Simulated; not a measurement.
# FeS2 (Marcasite): what the settings do to the optical spectrum, part 2 of 2

Aim: to see which settings the spectrum of FeS2 (Marcasite) depends on, and what each costs. The cell comes from an older database entry, whose edges can differ from later determinations, mostly by under a per cent.

DFT, PBE, plane-wave PAW, default files, scalar-relativistic, independent-particle optical response without local fields.

So far, electronic dielectric constant ε∞, mean over x, y and z (by symmetry where fewer were run): step 2 (spectrum) 20.6.

The database entry behind the starting cell differs from later determinations by our own check (an axis about 0.6 % short against later determinations), so it need not match the best structure at ambient conditions.

## (6) Scissors of 1.6 eV

input.yaml

```yaml
crystal:
  lattice:
    - [4.44, 0.0, 0.0]
    - [0.0, 5.39, 0.0]
    - [0.0, 0.0, 3.37]
  atoms:
    - { symbol: Fe, position: [0.5, 0.5, 0.5] }
    - { symbol: Fe, position: [0.0, 0.0, 0.0] }
    - { symbol: S, position: [0.703, 0.125, 0.5] }
    - { symbol: S, position: [0.797, 0.625, 0.0] }
    - { symbol: S, position: [0.297, 0.875, 0.5] }
    - { symbol: S, position: [0.203, 0.375, 0.0] }
kpoints:
  mp_grid: { grid: [6, 5, 7] }
scf:
  occupations: { method: fixed }
hamiltonian:
  xc: pbe
  pseudopotentials: { kind: paw }
output:
  optics:
    e_range: [0, 14]
    de: 0.05
    sigma: 0.1
    scissors: 1.6
    nscf_kmesh: { grid: [8, 6, 10] }
    bands: { spectra_wanted_up_to: 14 }
```

Launch:

```bash
$ dft run input.yaml --threads 4 --pin off --max-ram 8192MiB --backend cpu --events-out ev --progress --plain --runs-dir out
```

Numbers of over 12 decimals in the logs are rounded to 6 here.

The program printed:

```text
[...]
Crystal: 6 atoms, lattice volume = 80.649 Å³
Basis set: ecut = 420 eV, 1587 PW (Γ)
Bands: 34, of which v1, the nominal top of the filled ones, is band 28 counted from 1 (27 counted from 0)
[...]
k-points: 48 of 210
[...]
SCF 1 converged in 12 iterations: F = -12572.405755 eV  dr2 = 4.65e-12
[...]
SCF converged after 12 iterations
Free energy (F): -12572.405755 eV
[...]
Fermi energy:    12.674831 eV
[...]
(head of the table of spectra)
# eps_inf(xx yy zz) = 14.738276 14.057925 12.680228
# eps_inf_bands = all
# eps_inf_summed_bands(xx yy zz) = 14.628868 13.953396 12.575534
# eps_inf_completed(xx yy zz) = 14.738276 14.057925 12.680228
# k_sum = mesh_cells
# eps2_relative_error = 0.0010
# eps_inf_relative_error = 0.0038
# f_sum_n_eff(xx yy zz) = 30.214612 30.420238 30.270501 of n_electrons = 56.000000
# f_sum_n_eff_momentum_only(xx yy zz) = 31.915884 31.959524 31.822279
# n_bands = 56
# n_bands_set_by = photon_energy
# valid_up_to_ev = 18.299228
# evaluated_top_ev = 108.550000
# all_electron_strengths = true
# band_completion = completed
# lanczos_steps = 9
# wanted_up_to_ev = 14.000000
# change_inside_cells = 0.0002 (estimated)
```

Wall time 2.8 min (4 threads of AMD EPYC (Zen 3), shared host); peak memory 2.5 GiB.

This step gave:

| Item | Value |
| --- | --- |
| electronic dielectric constant ε∞, mean over x, y and z (by symmetry where fewer were run) | 13.83 |
| absorption onset, first axis (α over 10⁴ cm⁻¹, or the direct gap if that lies higher) | 2.773 eV |
| main peak of Im epsilon, first axis | 4.271 eV |
| photocurrent from vertical transitions in a film 500 nm thick on a perfect mirror (two passes), AM1.5G, no front reflection, all carriers collected | 3.329 mA/cm² |
| least direct gap on the mesh | 2.773 eV |
| bands summed | 56 |
| spectra valid up to | 18.30 eV |
| electrons in the f-sum | 30.21 |

The Im ε, E ∥ x has structure finer than the step of the table below, so its rows give means over 0.5 eV, whole bins alone (the curve runs from 0 to 14 eV). Peaks (eV: height): base run 1.35: 17.0, 2.65: 29.1; scissors of 1.6 eV 2.95: 17.0, 4.25: 29.1.

The runs together, line E ∥ x. Im ε, E ∥ x against photon energy; means over each step:

| photon energy (eV) | base run | scissors of 1.6 eV |
| --- | --- | --- |
| 0.5 | 0 | 0 |
| 1.0 | 3.51 | 0 |
| 1.5 | 14.0 | 0 |
| 2.0 | 17.2 | 0 |
| 2.5 | 26.8 | 1.01 |
| 3.0 | 24.5 | 14.1 |
| 3.5 | 16.9 | 15.8 |
| 4.0 | 15.7 | 24.8 |
| 4.5 | 12.1 | 26.2 |
| 5.0 | 10.9 | 17.7 |
| 5.5 | 11.3 | 16.4 |
| 6.0 | 8.78 | 12.5 |
| 6.5 | 8.43 | 10.6 |
| 7.0 | 6.81 | 11.9 |
| 7.5 | 5.83 | 9.05 |
| 8.0 | 5.81 | 8.44 |
| 8.5 | 6.08 | 7.22 |
| 9.0 | 5.52 | 5.93 |
| 9.5 | 5.83 | 5.80 |
| 10.0 | 5.21 | 6.05 |
| 10.5 | 4.65 | 5.64 |
| 11.0 | 4.63 | 5.73 |
| 11.5 | 4.10 | 5.39 |
| 12.0 | 3.15 | 4.73 |
| 12.5 | 2.62 | 4.59 |
| 13.0 | 2.46 | 4.35 |
| 13.5 | 2.25 | 3.28 |

ε∞ goes from 20.6 to 13.8, the least direct gap goes from 1.17 to 2.77 eV, the onset goes from 1.17 to 2.77 eV and the main peak goes from 2.67 to 4.27 eV, at about the same cost.

## (7) Scissors of 2 eV

Changes to input.yaml since step 6:

```diff
@@ -24,3 +24,3 @@
     sigma: 0.1
-    scissors: 1.6
+    scissors: 2.0
     nscf_kmesh: { grid: [8, 6, 10] }
```

The program printed:

```text
[...]
Crystal: 6 atoms, lattice volume = 80.649 Å³
Basis set: ecut = 420 eV, 1587 PW (Γ)
Bands: 34, of which v1, the nominal top of the filled ones, is band 28 counted from 1 (27 counted from 0)
[...]
k-points: 48 of 210
[...]
SCF 1 converged in 12 iterations: F = -12572.405755 eV  dr2 = 4.65e-12
[...]
SCF converged after 12 iterations
Free energy (F): -12572.405755 eV
[...]
Fermi energy:    12.674831 eV
[...]
(head of the table of spectra)
# eps_inf(xx yy zz) = 13.703858 13.106156 11.834638
# eps_inf_bands = all
# eps_inf_summed_bands(xx yy zz) = 13.588880 12.997772 11.726521
# eps_inf_completed(xx yy zz) = 13.703858 13.106156 11.834638
# k_sum = mesh_cells
# eps2_relative_error = 0.0010
# eps_inf_relative_error = 0.0040
# f_sum_n_eff(xx yy zz) = 30.007542 30.269492 30.122984 of n_electrons = 56.000000
# f_sum_n_eff_momentum_only(xx yy zz) = 31.632022 31.739374 31.569286
# n_bands = 55
# n_bands_set_by = photon_energy
# valid_up_to_ev = 18.435488
# evaluated_top_ev = 108.350000
# all_electron_strengths = true
# band_completion = completed
# lanczos_steps = 8
# wanted_up_to_ev = 14.000000
# change_inside_cells = 0.0002 (estimated)
```

Elapsed: 2.6 min, on 4 threads; peak memory 2.5 GiB; 8.5 min of CPU time.

Numbers from this step:

| Item | Value |
| --- | --- |
| electronic dielectric constant ε∞, mean over x, y and z (by symmetry where fewer were run) | 12.88 |
| absorption onset, first axis (α over 10⁴ cm⁻¹, or the direct gap if that lies higher) | 3.173 eV |
| main peak of Im epsilon, first axis | 4.671 eV |
| photocurrent from vertical transitions in a film 500 nm thick on a perfect mirror (two passes), AM1.5G, no front reflection, all carriers collected | 1.132 mA/cm² |
| least direct gap on the mesh | 3.173 eV |
| bands summed | 55 |
| spectra valid up to | 18.44 eV |
| electrons in the f-sum | 30.01 |

The Im ε, E ∥ x has structure finer than the step of the table below, so its rows give means over 0.5 eV, whole bins alone (the curve runs from 0 to 14 eV). Peaks (eV: height): base run 1.35: 17.0, 2.65: 29.1; scissors of 2 eV 3.35: 17.0, 4.65: 29.1.

The runs together, line E ∥ x. Table of Im ε, E ∥ x by photon energy; means over each step:

| photon energy (eV) | base run | scissors of 2 eV |
| --- | --- | --- |
| 0.5 | 0 | 0 |
| 1.0 | 3.51 | 0 |
| 1.5 | 14.0 | 0 |
| 2.0 | 17.2 | 0 |
| 2.5 | 26.8 | 0 |
| 3.0 | 24.5 | 3.51 |
| 3.5 | 16.9 | 14.0 |
| 4.0 | 15.7 | 17.2 |
| 4.5 | 12.1 | 26.8 |
| 5.0 | 10.9 | 24.5 |
| 5.5 | 11.3 | 16.9 |
| 6.0 | 8.78 | 15.7 |
| 6.5 | 8.43 | 12.1 |
| 7.0 | 6.81 | 10.9 |
| 7.5 | 5.83 | 11.3 |
| 8.0 | 5.81 | 8.78 |
| 8.5 | 6.08 | 8.43 |
| 9.0 | 5.52 | 6.81 |
| 9.5 | 5.83 | 5.83 |
| 10.0 | 5.21 | 5.81 |
| 10.5 | 4.65 | 6.08 |
| 11.0 | 4.63 | 5.52 |
| 11.5 | 4.10 | 5.83 |
| 12.0 | 3.15 | 5.21 |
| 12.5 | 2.62 | 4.65 |
| 13.0 | 2.46 | 4.63 |
| 13.5 | 2.25 | 4.10 |

ε∞ goes from 20.6 to 12.9, the least direct gap goes from 1.17 to 3.17 eV, the onset goes from 1.17 to 3.17 eV and the main peak goes from 2.67 to 4.67 eV, at about the same cost.

## (8) Cost and result

Times are for 4 threads of AMD EPYC (Zen 3), shared host. Results by setting:

| no. | run | absorption onset, first axis (α over 10⁴ cm⁻¹, or the direct gap if that lies higher) (eV) | electronic dielectric constant ε∞, mean over x, y and z (by symmetry where fewer were run) | main peak of Im epsilon, first axis (eV) | time | memory (GiB) |
| --- | --- | --- | --- | --- | --- | --- |
| 1 | spectrum | 1.173 | 20.56 | 2.671 | 2.7 min | 2.5 |
| 2 | scissors of 0.4 eV | 1.573 | 18.15 | 3.071 | 2.6 min | 2.5 |
| 3 | scissors of 0.8 eV | 1.973 | 16.36 | 3.471 | 2.5 min | 2.5 |
| 4 | scissors of 1.2 eV | 2.373 | 14.96 | 3.871 | 2.7 min | 2.5 |
| 5 | scissors of 1.6 eV | 2.773 | 13.83 | 4.271 | 2.8 min | 2.5 |
| 6 | scissors of 2 eV | 3.173 | 12.88 | 4.671 | 2.6 min | 2.5 |

## (9) What came out

| Item | Value |
| --- | --- |
| electronic dielectric constant ε∞, mean over x, y and z (by symmetry where fewer were run) (independent particles) | 20.6 |
| absorption onset, first axis (α over 10⁴ cm⁻¹, or the direct gap if that lies higher) | 1.17 eV |
| main peak of Im epsilon, first axis | 2.67 eV |
| photocurrent from vertical transitions in a film 500 nm thick on a perfect mirror (two passes), AM1.5G, no front reflection, all carriers collected | 41.3 mA/cm² |

ε∞ moves most in “scissors of 2 eV” (-37 %), “scissors of 1.6 eV” (-33 %) and “scissors of 1.2 eV” (-27 %). Lines 0.1 eV wide carry a tail of absorption under the direct gap, past the threshold already at 1.03 eV. Across the runs of step 8 the absorption onset, first axis (α over 10⁴ cm⁻¹, or the direct gap if that lies higher) runs from 1.17 eV (spectrum) to 3.17 eV (scissors of 2 eV). Excitons and phonon-assisted transitions are missing, and so are local fields; PBE gaps are as a rule too small, which pulls the onset down and ε∞ up. In the base run ε includes the program's bounded estimate of what the bands above those summed add. The run has no spin polarisation; magnetic order or correlation, untested here, could change the spectrum.

[Logs are printed without paths, hosts, clocks, repeated set-up lines and the standing remarks that a program may print on its own settings, such as how far it seeks lower states.]

[Hosts, paths, dates, database ids (printed as entryN), source tags and the programs' standing remarks are cut or masked in the printed files.]
